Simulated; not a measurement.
## Ba3Mn2O8: the g tensor from first principles

What g values does Ba3Mn2O8 have, along which axes, and how far do they hang on the level of theory? Measured values stand at the end.

Main program and level: unnamed code; DFT, PBE+U, plane-wave PAW, PAW set soft_2, collinear spin, scalar-relativistic.

## (1) The structure

The structure is trigonal, space group R-3m (No. 166). The conventional cell has a = 5.711 Å, b = 5.711 Å, c = 21.444 Å, α = 90.00°, β = 90.00°, γ = 120.00°. Ba has 10 O at 2.62 to 2.91 Å nearest. Ba has 12 O at 2.76 to 3.30 Å nearest. Nearest to Mn lie 4 O at 1.67 to 1.71 Å. Nearest to O lie 1 Mn at 1.67 Å and 4 Ba at 2.62 to 3.30 Å. Nearest to O lie 1 Mn at 1.71 Å and 4 Ba at 2.76 to 2.91 Å. Farther neighbours and most contacts between anions are not listed.

Coordinates:

```cif
data_structure
_symmetry_space_group_name_H-M 'P 1'
_symmetry_Int_Tables_number 1
_cell_length_a 7.8717
_cell_length_b 7.8717
_cell_length_c 7.8717
_cell_angle_alpha 42.537
_cell_angle_beta 42.537
_cell_angle_gamma 42.537
_cell_volume 201.88
loop_
_atom_site_label
_atom_site_type_symbol
_atom_site_fract_x
_atom_site_fract_y
_atom_site_fract_z
_atom_site_occupancy
Ba1 Ba 0.79308 0.79308 0.79308 1
Ba2 Ba 0.20692 0.20692 0.20692 1
Ba3 Ba 0.00000 0.00000 0.00000 1
Mn4 Mn 0.59292 0.59292 0.59292 1
Mn5 Mn 0.40708 0.40708 0.40708 1
O6 O 0.67086 0.67086 0.67086 1
O7 O 0.32914 0.32914 0.32914 1
O8 O 0.27287 0.75812 0.27287 1
O9 O 0.27287 0.27287 0.75812 1
O10 O 0.75812 0.27287 0.27287 1
O11 O 0.72713 0.24188 0.72713 1
O12 O 0.24188 0.72713 0.72713 1
O13 O 0.72713 0.72713 0.24188 1
```

The structure is an entry of the Crystallography Open Database.

The 2 Mn moments of the cell that is run start parallel. In a paramagnet exchange averages the ions' tensors into one line, which the cell's tensor stands for; it tells nothing where the spins pair up instead.

## (2) The main run

One collinear run gives the spin density, also at the nuclei; a second pass then couples the two spin channels by spin-orbit coupling for several directions of the moment, which gives orbital moments and direction energies. U = 4 eV on Mn is meant to offset the tendency of semilocal functionals to spread the spin.

File input.yaml:

```yaml
crystal:
  lattice:
    - [2.855364, 1.648545174, 7.1479433333]
    - [-2.855364, 1.648545174, 7.1479433333]
    - [0.0, -3.2970903481, 7.1479433333]
  atoms:
    - { symbol: Ba, position: [0.79308, 0.79308, 0.79308] }
    - { symbol: Ba, position: [0.20692, 0.20692, 0.20692] }
    - { symbol: Ba, position: [0.0, 0.0, 0.0] }
    - { symbol: Mn, position: [0.59292, 0.59292, 0.59292], spin: 2.0 }
    - { symbol: Mn, position: [0.40708, 0.40708, 0.40708], spin: 2.0 }
    - { symbol: O, position: [0.67086, 0.67086, 0.67086] }
    - { symbol: O, position: [0.32914, 0.32914, 0.32914] }
    - { symbol: O, position: [0.27287, 0.75812, 0.27287] }
    - { symbol: O, position: [0.27287, 0.27287, 0.75812] }
    - { symbol: O, position: [0.75812, 0.27287, 0.27287] }
    - { symbol: O, position: [0.72713, 0.24188, 0.72713] }
    - { symbol: O, position: [0.24188, 0.72713, 0.72713] }
    - { symbol: O, position: [0.72713, 0.72713, 0.24188] }
magnetization:
  spin_polarized: true
kpoints:
  mp_grid: { grid: [3, 3, 3] }
scf:
  lower_state_search: "off"
  occupations: { method: fermi_dirac, width: 0.01 }
hamiltonian:
  xc: pbe
  hubbard: [{ species: Mn, l: d, u_eff: 4 }]
output:
  efg:
    contact_densities: true
    quadrupole_moments_barn: { Ba: 0.236, Mn: 0.33, O: -0.02558 }
  forces: true
  eigenstates:
    nscf_kmesh: { grid: [3, 3, 3] }
    top_band: c94
    magnetocrystalline_anisotropy:
      directions: [[1, 0, 0], [0, 1, 0], [0, 0, 1], [1, 1, 0], [1, 0, 1], [0, 1, 1]]
# [... lines on directions and stored grids left out ...]
```

Command:

```sh
dft run input.yaml --threads 4 --pin off --max-ram 8192MiB --backend cpu --events-out ev --progress --plain --runs-dir out
```

Numbers of over 12 decimals in the logs are rounded to 6 here.

The program printed:

```text
[...]
Ba: output.efg is read without spin–orbit coupling, which moves field gradients at and beside such atoms by some per cent and up to a factor of two; PAW files take it under magnetization.noncollinear and magnetization.spin_orbit
Engine: dft, aarch64-unknown-linux-gnu
Pseudopotentials: kind: paw
Pseudopotential: Ba, paw, valence charge 10, recommended cutoff 420 eV (normal), Ba.paw
Pseudopotential: Mn, paw, valence charge 15, recommended cutoff 420 eV (normal), Mn.paw
Pseudopotential: O, paw, valence charge 6, recommended cutoff 420 eV (normal), O.paw
Functional definition: PBE
  parameter kappa = 0.804
  parameter beta = 0.066725
  exchange = pbe_x(kappa = kappa, mu = beta*pi^2/3)
  correlation = pbe_c(beta = beta)
Crystal: 13 atoms, lattice volume = 201.881 Å³
Basis set: ecut = 420 eV, 3947 PW (Γ), exchange–correlation on 108×108×108 points (8 copies of the dense FFT grid, shifted against one another)
Bands: 69, of which v1, the nominal top of the filled ones, is band 54 counted from 1 (53 counted from 0)
Symmetry: 12 space group operations
Space group: R-3m (ITA 166), of the structure as read, at distance tolerance 5.9e-5 Å
Magnetic group: BNS 166.97 (UNI 1327), of the structure as read, at distance tolerance 5.9e-5 Å
k-points: 6 of 27
Non-local potential: Ba, projectors of the file, l = 0: 3, l = 1: 2, l = 2: 2, l = 3: 2
Non-local potential: Mn, projectors of the file, l = 0: 3, l = 1: 2, l = 2: 3, l = 3: 1
Non-local potential: O, projectors of the file, l = 0: 2, l = 1: 2, l = 2: 1
PAW form: soft (Blöchl's): semilocal exchange-correlation on the pseudo side does not see the compensation charge
PAW one-centre angular grid: Ba, 194 points (default); XC on 64 Gauss nodes
PAW one-centre angular grid: Mn, 590 points (default); XC on 64 Gauss nodes
PAW one-centre angular grid: O, 110 points (default); XC on 64 Gauss nodes
Initial density: superposition of atomic densities (chi_scale 0.1, normalization cell, long waves kept (reshape's long-wave potential 0.03 eV rms))
Starting moments: Σ|m| = 4 μB on 2 of 13 sites
Initial wavefunctions: pseudopotential atomic-orbital guess
Functional: x = pbe(κ = 0.804, μ = 0.219515), c = pbe(β = 0.066725)
SCF iter   1: F=—  HF=-30189.637941 eV  |F-HF|=—  |Δ(HF+E_count)|=         —  Δρ=5.84e-2 (↑5.84e-2 ↓3.85e-2)  dr2=1.79e1  dr2_m=5.72e-1  M=4.000 μB ∫|m|=5.005 μB  β_m=1.00  ethr=3.10e-3  ⟨swp⟩=7.4  Hψ=3479  notcnv=0  defer=1
preconditioner: auto → Resta (q_TF=auto, 2.458 Å⁻¹)  ε∞=5.7  [insulator: Δε(μ)=0.606 eV  Ē_g=11.142 eV  σ=0.010 eV  W_gap=1.00  n_scr=52 (ndim 8)  ℏωp=24.2 eV  f_vac=0.000  D(μ)=0.00/eV (n_scr^D=0)  ε∞_Penn≈5.7]
spin=Collinear: Resta preconditioning applied to the charge; magnetization (m = ρ↑ − ρ↓) channel mixes plain (no charge-response kernel on spin).
SCF iter   2: F=—  HF=-30188.833714 eV  |F-HF|=—  |Δ(HF+E_count)|=   8.04e-1  Δρ=3.25e-2 (↑3.08e-2 ↓3.25e-2)  dr2=8.15e0  dr2_m=1.07e-1  M=4.000 μB ∫|m|=5.058 μB  β_m=1.00  ethr=3.10e-3  ⟨swp⟩=3.0  Hψ=1997  notcnv=0  defer=118
SCF iter   3: F=—  HF=-30188.623545 eV  |F-HF|=—  |Δ(HF+E_count)|=   2.10e-1  Δρ=1.48e-2 (↑1.42e-2 ↓1.48e-2)  dr2=2.11e0  dr2_m=3.04e-3  M=4.000 μB ∫|m|=5.087 μB  β_m=1.00  ethr=3.10e-3  ⟨swp⟩=2.8  Hψ=1257  notcnv=0  defer=119
SCF iter   4: F=—  HF=-30188.699539 eV  |F-HF|=—  |Δ(HF+E_count)|=   7.60e-2  Δρ=1.28e-2 (↑1.28e-2 ↓1.27e-2)  dr2=1.28e0  dr2_m=4.08e-3  M=4.000 μB ∫|m|=5.074 μB  β_m=0.30  ethr=1.95e-3  ⟨swp⟩=3.4  Hψ=1411  notcnv=0  defer=119
SCF iter   5: F=—  HF=-30188.683912 eV  |F-HF|=—  |Δ(HF+E_count)|=   1.56e-2  Δρ=4.66e-3 (↑4.66e-3 ↓3.41e-3)  dr2=1.18e-1  dr2_m=2.48e-3  M=4.000 μB ∫|m|=5.008 μB  β_m=0.30  ethr=1.19e-3  ⟨swp⟩=3.1  Hψ=1488  notcnv=0  defer=119
SCF iter   6: F=—  HF=-30188.772266 eV  |F-HF|=—  |Δ(HF+E_count)|=   8.84e-2  Δρ=2.54e-3 (↑2.15e-3 ↓2.54e-3)  dr2=1.70e-2  dr2_m=4.28e-3  M=4.000 μB ∫|m|=4.968 μB  β_m=0.30  ethr=1.09e-4  ⟨swp⟩=2.5  Hψ=1386  notcnv=0  defer=119
SCF iter   7: F=—  HF=-30188.833295 eV  |F-HF|=—  |Δ(HF+E_count)|=   6.10e-2  Δρ=4.22e-3 (↑4.22e-3 ↓1.44e-3)  dr2=5.66e-2  dr2_m=5.29e-3  M=4.000 μB ∫|m|=4.924 μB  β_m=0.30  ethr=1.57e-5  ⟨swp⟩=3.4  Hψ=1602  notcnv=0  defer=119
SCF iter   8: F=—  HF=-30188.856548 eV  |F-HF|=—  |Δ(HF+E_count)|=   2.33e-2  Δρ=2.73e-3 (↑8.22e-4 ↓2.73e-3)  dr2=1.04e-2  dr2_m=5.01e-3  M=4.000 μB ∫|m|=4.896 μB  β_m=0.30  ethr=1.57e-5  ⟨swp⟩=3.3  Hψ=1489  notcnv=0  defer=119
SCF iter   9: F=—  HF=-30188.869044 eV  |F-HF|=—  |Δ(HF+E_count)|=   1.25e-2  Δρ=1.83e-3 (↑1.83e-3 ↓1.49e-3)  dr2=4.11e-4  dr2_m=5.02e-3  M=4.000 μB ∫|m|=4.864 μB  β_m=0.30  ethr=9.62e-6  ⟨swp⟩=3.5  Hψ=1095  notcnv=0  defer=119
SCF iter  10: F=—  HF=-30188.877484 eV  |F-HF|=—  |Δ(HF+E_count)|=   8.44e-3  Δρ=1.67e-3 (↑1.67e-3 ↓1.53e-3)  dr2=1.00e-4  dr2_m=4.71e-3  M=4.000 μB ∫|m|=4.838 μB  β_m=0.30  ethr=3.81e-7  ⟨swp⟩=2.5  Hψ=1435  notcnv=0  defer=119
[...]
SCF iter  15: F=—  HF=-30188.891242 eV  |F-HF|=—  |Δ(HF+E_count)|=   1.17e-3  Δρ=1.24e-3 (↑9.95e-4 ↓1.24e-3)  dr2=1.38e-4  dr2_m=2.30e-3  M=4.000 μB ∫|m|=4.744 μB  β_m=0.30  ethr=5.03e-9  ⟨swp⟩=2.8  Hψ=1638  notcnv=0  defer=119
Mixer restart at iter 15: flushing history
spin-set hold released at iteration 15 (site moments' squared step at or under half its running peak, from the soft ceiling on): the magnetisation degrees of freedom join the quasi-Newton model from the next iteration; the mixer history was flushed
SCF iter  16: F=—  HF=-30188.892083 eV  |F-HF|=—  |Δ(HF+E_count)|=   8.41e-4  Δρ=1.10e-3 (↑1.10e-3 ↓9.37e-4)  dr2=4.59e-5  dr2_m=1.92e-3  M=4.000 μB ∫|m|=4.731 μB  β_m=0.65  ethr=5.03e-9  ⟨swp⟩=2.6  Hψ=1706  notcnv=0  defer=119
SCF iter  17: F=—  HF=-30188.893957 eV  |F-HF|=—  |Δ(HF+E_count)|=   1.87e-3  Δρ=1.25e-3 (↑2.59e-4 ↓1.25e-3)  dr2=2.11e-3  dr2_m=1.02e-3  M=4.000 μB ∫|m|=4.699 μB  β_m=0.34  ethr=5.03e-9  ⟨swp⟩=3.2  Hψ=1919  notcnv=0  defer=119
SCF iter  18: F=—  HF=-30188.894637 eV  |F-HF|=—  |Δ(HF+E_count)|=   6.80e-4  Δρ=4.56e-4 (↑4.40e-4 ↓4.56e-4)  dr2=1.82e-5  dr2_m=3.66e-4  M=4.000 μB ∫|m|=4.667 μB  β_m=0.72  ethr=5.03e-9  ⟨swp⟩=3.3  Hψ=1948  notcnv=0  defer=119
SCF iter  19: F=—  HF=-30188.895048 eV  |F-HF|=—  |Δ(HF+E_count)|=   4.12e-4  Δρ=1.50e-4 (↑1.32e-4 ↓1.50e-4)  dr2=1.74e-4  dr2_m=1.52e-6  M=4.000 μB ∫|m|=4.626 μB  β_m=0.61  ethr=5.03e-9  ⟨swp⟩=3.0  Hψ=2012  notcnv=0  defer=119
SCF iter  20: F=—  HF=-30188.895033 eV  |F-HF|=—  |Δ(HF+E_count)|=   1.50e-5  Δρ=4.91e-5 (↑4.91e-5 ↓4.76e-5)  dr2=1.43e-5  dr2_m=1.33e-6  M=4.000 μB ∫|m|=4.627 μB  β_m=0.74  ethr=5.03e-9  ⟨swp⟩=3.0  Hψ=1429  notcnv=0  defer=119
SCF iter  21: F=—  HF=-30188.895037 eV  |F-HF|=—  |Δ(HF+E_count)|=   3.24e-6  Δρ=1.41e-5 (↑1.41e-5 ↓1.30e-5)  dr2=4.44e-7  dr2_m=1.93e-7  M=4.000 μB ∫|m|=4.629 μB  β_m=0.87  ethr=5.03e-9  ⟨swp⟩=2.2  Hψ=1396  notcnv=0  defer=112
SCF iter  22: F=—  HF=-30188.895037 eV  |F-HF|=—  |Δ(HF+E_count)|=   7.33e-7  Δρ=8.93e-6 (↑8.93e-6 ↓6.06e-6)  dr2=4.37e-7  dr2_m=1.08e-8  M=4.000 μB ∫|m|=4.629 μB  β_m=0.93  ethr=4.11e-10  ⟨swp⟩=2.1  Hψ=1357  notcnv=0  defer=112
SCF iter  23: F=-30188.895037 eV  HF=-30188.895037 eV  |F-HF|=1.85e-8  |Δ(HF+E_count)|=   1.87e-8  Δρ=2.10e-6 (↑2.10e-6 ↓1.64e-6)  dr2=2.23e-8  dr2_m=6.34e-10  M=4.000 μB ∫|m|=4.629 μB  ethr=9.26e-11  ⟨swp⟩=17.1  Hψ=7047  notcnv=0
SCF 1 converged in 23 iterations: F = -30188.895037 eV  dr2 = 2.23e-8
  greatest PAW one-centre occupation: 1.000 electrons in one spin orbital (limit 2), on the Mn atom at site 4 (counted from 0), in its partial waves of l = 0
NSCF: frozen V_eff on 6 k-points
Magnetocrystalline anisotropy: 0 of 6 k-points coupled
Magnetocrystalline anisotropy: 6 of 6 k-points coupled
SCF converged after 23 iterations
Magnetization: 4.0000 μB (56.0000 up, 52.0000 down)
Absolute magnetization: 4.6662 μB (∫|ρ↑−ρ↓|, with the PAW one-centre terms)
Spin contamination: 0.1012 ħ² per cell (⟨S²⟩ above its minimum at these occupations)
Per-site moments (μB) at R_I (Å): [(0.00262225, 1.081107), (0.00262225, 1.081107), (0.00586091, 1.137026), (1.563905, 0.689424), (1.563905, 0.689424), (0.00526244, 0.689424), (0.00526244, 0.689424), (0.011941, 0.703489), (0.011941, 0.703489), (0.011941, 0.703489), (0.011941, 0.703489), (0.011941, 0.703489), (0.011941, 0.703489)]
Free energy (F): -30188.895037 eV
Harris-Foulkes:  -30188.895037 eV  (|F-HF|=1.85e-8)
Internal energy: -30188.895037 eV  (E = F + TS)
E sigma→0 (E₀):  -30188.895037 eV
Fermi energy:    9.127321 eV
[...]
--- Forces (eV/Å), atoms counted from 1 ---
  atom   1  Ba     0.00000000     0.00000000    -0.02031699
  atom   2  Ba    -0.00000000    -0.00000000     0.02031699
  atom   3  Ba    -0.00000000    -0.00000000    -0.00000000
  atom   4  Mn    -0.00000000     0.00000000    -0.24074629
  atom   5  Mn     0.00000000    -0.00000000     0.24074629
  atom   6  O     -0.00000000    -0.00000000     0.53746351
  atom   7  O      0.00000000     0.00000000    -0.53746351
  atom   8  O     -0.18813257     0.10861839     0.05918883
  atom   9  O     -0.00000000    -0.21723678     0.05918883
  atom  10  O      0.18813257     0.10861839     0.05918883
  atom  11  O      0.18813257    -0.10861839    -0.05918883
  atom  12  O     -0.18813257    -0.10861839    -0.05918883
  atom  13  O      0.00000000     0.21723678    -0.05918883
  max |Σ_I F_I| component: 1.32e-16 eV/Å
--- PAW observables at the nuclei: V_zz in 10²¹ V/m², potentials from the cell's mean, atoms counted from 1 ---
  atom   1  Ba V_zz =    -3.738152   η = 0.0000   by run symmetry: allowed   C_q = -21.3316 MHz
            electrostatic potential = -9624.227429 V   contact ρ = 2065455.432180 e/Å³   contact ρ_s (e/Å³): all electrons +0.354259, valence +0.357434
  atom   2  Ba V_zz =    -3.738152   η = 0.0000   by run symmetry: allowed   C_q = -21.3316 MHz
            electrostatic potential = -9624.227429 V   contact ρ = 2065455.432180 e/Å³   contact ρ_s (e/Å³): all electrons +0.354259, valence +0.357434
  atom   3  Ba V_zz =   -19.213312   η = 0.0000   by run symmetry: allowed   C_q = -109.6399 MHz
            electrostatic potential = -9624.370787 V   contact ρ = 2065453.587913 e/Å³   contact ρ_s (e/Å³): all electrons +0.878351, valence +0.867281
  atom   4  Mn V_zz =    +0.715359   η = 0.0000   by run symmetry: allowed   C_q = +5.7081 MHz
            electrostatic potential = -3027.941896 V   contact ρ = 87815.295313 e/Å³   contact ρ_s (e/Å³): all electrons -1.355736, valence +2.856637
  atom   5  Mn V_zz =    +0.715359   η = 0.0000   by run symmetry: allowed   C_q = +5.7081 MHz
            electrostatic potential = -3027.941896 V   contact ρ = 87815.295313 e/Å³   contact ρ_s (e/Å³): all electrons -1.355736, valence +2.856637
[...]
atom  13  O  V_zz =    +7.291675   η = 0.1871   by run symmetry: allowed   C_q = -4.5101 MHz
            electrostatic potential = -624.903744 V   contact ρ = 2158.843661 e/Å³   contact ρ_s (e/Å³): all electrons +0.032875, valence +0.056536
--- Band table (eV; the first three rows and the last of 12) ---
[...]
Occupation matrices written to <dir>
```

It took 69 s on 4 threads of Arm Neoverse V2, shared host; peak memory 1 GiB.

The cell carries 4.00 μB, S = 1 on each ion. Mn (atom 5) has 4 O at 1.67 to 1.71 Å round it and 1.56 μB in its sphere.

Energies and orbital moments by direction:

| direction | energy (meV) | orbital moment (μB) | on atom 5 (μB) |
| --- | --- | --- | --- |
| [1 0 0] | 0.0000 | -0.0445 | -0.0253 |
| [0 1 0] | 0.0000 | -0.0445 | -0.0253 |
| [0 0 1] | 0.1035 | -0.0411 | -0.0258 |
| [1 1 0] | 0.0000 | -0.0445 | -0.0253 |
| [1 0 1] | 0.0517 | -0.0428 | -0.0255 |
| [0 1 1] | 0.0517 | -0.0428 | -0.0255 |

With g(n) = 2.0023 + L(n)/S, L and S summed over the cell's ions (S = 2), fitted to a symmetric tensor and averaged over the point group, the principal values are:

| g | axis x | axis y | axis z |
| --- | --- | --- | --- |
| 1.9801 | 0.00 | 1.00 | 0.00 |
| 1.9801 | 1.00 | 0.00 | 0.00 |
| 1.9818 | 0.00 | 0.00 | 1.00 |

One ion alone (atom 5, its own sphere) gives 1.977 (mean; the three values lie within 0.002). The cell's tensor adds the ligands' share.

The direction energies per ion, fitted to a tensor and divided by S(S − 1/2), give D = +0.835 cm⁻¹ (+25 GHz).

Isotropic hyperfine couplings from the spin density at the nuclei:

| atom | nucleus | atoms with this value | A_iso (MHz) |
| --- | --- | --- | --- |
| 4 | ⁵⁵Mn | 2 | -110.9 |
| 3 | ¹³⁷Ba | 1 | 32.5 |
| 1 | ¹³⁷Ba | 2 | 13.1 |
| 8 | ¹⁷O | 6 | -1.5 |
| 6 | ¹⁷O | 2 | -0.4 |

The ion's own value rests on core polarisation and comes out too small in this program at this level.

(Continued in part 2 of 2.)

[Logs are printed without paths, hosts, clocks, repeated set-up lines and the standing remarks that a program may print on its own settings, such as how far it seeks lower states.]

[Hosts, paths, dates, database ids (printed as entryN), source tags and the programs' standing remarks are cut or masked in the printed files.]

[A later check with an all-electron program, on Mn²⁺ in one crystal, gave about the same coupling, so for Mn the shortfall against experiment is probably not the program's treatment of the core; other ions were not checked so.]
